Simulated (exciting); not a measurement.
Consider RbMgF3, space group Pm-3m.

```cif
data_structure
_symmetry_space_group_name_H-M 'P 1'
_symmetry_Int_Tables_number 1
_cell_length_a 4.0569
_cell_length_b 4.0569
_cell_length_c 4.0569
_cell_angle_alpha 90.000
_cell_angle_beta 90.000
_cell_angle_gamma 90.000
_cell_volume 66.77
loop_
_atom_site_label
_atom_site_type_symbol
_atom_site_fract_x
_atom_site_fract_y
_atom_site_fract_z
_atom_site_occupancy
Rb1 Rb 0.00000 0.00000 0.00000 1
Mg2 Mg 0.50000 0.50000 0.50000 1
F3 F 0.50000 0.50000 0.00000 1
F4 F 0.50000 0.00000 0.50000 1
F5 F 0.00000 0.50000 0.50000 1
```

Absorber: atom 3, with 2 Mg at 2.03 Å (linear, site symmetry 4/mmm). Method: exciting, all-electron LAPW+lo, LDA, exchange and screened direct term (singlet BSE), 4×4×4 shifted k points, 30 conduction bands, |G+q| up to 3 bohr⁻¹, full RPA screening with nempty = 55, Lorentzian half width 0.45 eV.

Q: Predict the F K near-edge structure at this level.

Bound core exciton? Yes on this mesh: the first bright state (over 5 % of the brightest) lies at -0.62 eV from the Kohn–Sham onset and at -1.01 eV from the lowest bare transition of its own mesh; weaker or dark states reach down to -1.73 eV. Maxima (height): 0.1 eV (1.00), 0.9 eV (0.94), 3.4 eV (0.44), 4.5 eV (0.34), 6.6 eV (0.20), 13.5 eV (0.18) and 19.2 eV (0.16).

Energy from the Kohn–Sham onset, core level to the lowest empty state found on the meshes used; Im ε in relative units:

| E (eV) | Im ε |
| --- | --- |
| -4.5 | 0.02 |
| -4.0 | 0.03 |
| -3.5 | 0.03 |
| -3.0 | 0.04 |
| -2.5 | 0.06 |
| -2.0 | 0.09 |
| -1.5 | 0.14 |
| -1.0 | 0.30 |
| -0.5 | 0.65 |
| 0.0 | 0.99 |
| 0.5 | 0.94 |
| 1.0 | 0.93 |
| 1.5 | 0.62 |
| 2.0 | 0.46 |
| 2.5 | 0.43 |
| 3.0 | 0.42 |
| 3.5 | 0.43 |
| 4.0 | 0.33 |
| 4.5 | 0.34 |
| 5.0 | 0.27 |
| 5.5 | 0.20 |
| 6.0 | 0.18 |
| 6.5 | 0.20 |
| 7.0 | 0.19 |
| 7.5 | 0.16 |
| 8.0 | 0.13 |
| 8.5 | 0.11 |
| 9.0 | 0.10 |
| 9.5 | 0.08 |
| 10.0 | 0.08 |
| 10.5 | 0.08 |
| 11.0 | 0.08 |
| 11.5 | 0.08 |
| 12.0 | 0.10 |
| 12.5 | 0.12 |
| 13.0 | 0.16 |
| 13.5 | 0.18 |
| 14.0 | 0.17 |
| 14.5 | 0.16 |
| 15.0 | 0.14 |
| 15.5 | 0.12 |
| 16.0 | 0.11 |
| 16.5 | 0.11 |
| 17.0 | 0.10 |
| 17.5 | 0.11 |
| 18.0 | 0.11 |
| 18.5 | 0.12 |
| 19.0 | 0.16 |
| 19.5 | 0.16 |
| 20.0 | 0.12 |
| 20.5 | 0.10 |
| 21.0 | 0.08 |
| 21.5 | 0.07 |

Binding energies aren't converged on 64 k points, and fine structure above the first lines is partly noise of the mesh. The kernel cutoff is low for a compact core orbital, so the effect of exchange is a lower bound. The zero comes from the unshifted 4×4×4 ground-state mesh; it is exact only where the band minimum lies on that mesh. The structure is a Materials Project entry, computed there, and may be a hypothetical form.

Measured cost of the runs behind these results (exciting, LDA, LAPW, RbMgF3, 5 atoms, k-mesh 4×4×4), all on 2 MPI ranks of Intel Xeon at 2.50GHz (Skylake/Cascade Lake), shared host:

| run | empty bands | wall time |
| --- | --- | --- |
| SCF | – | 1.8 min |
| core-level BSE | 30 | 61 min |

Each time is that of one step. Some steps read the files of earlier runs, which need not all be listed here.

[Banner, clock and machine lines of the logs are left out without a mark of their own.]

[Logs are printed without paths, hosts, clocks, repeated set-up lines and the standing remarks that a program may print on its own settings, such as how far it seeks lower states.]

[Hosts, paths, dates, database ids (printed as entryN), source tags and the programs' standing remarks are cut or masked in the printed files.]
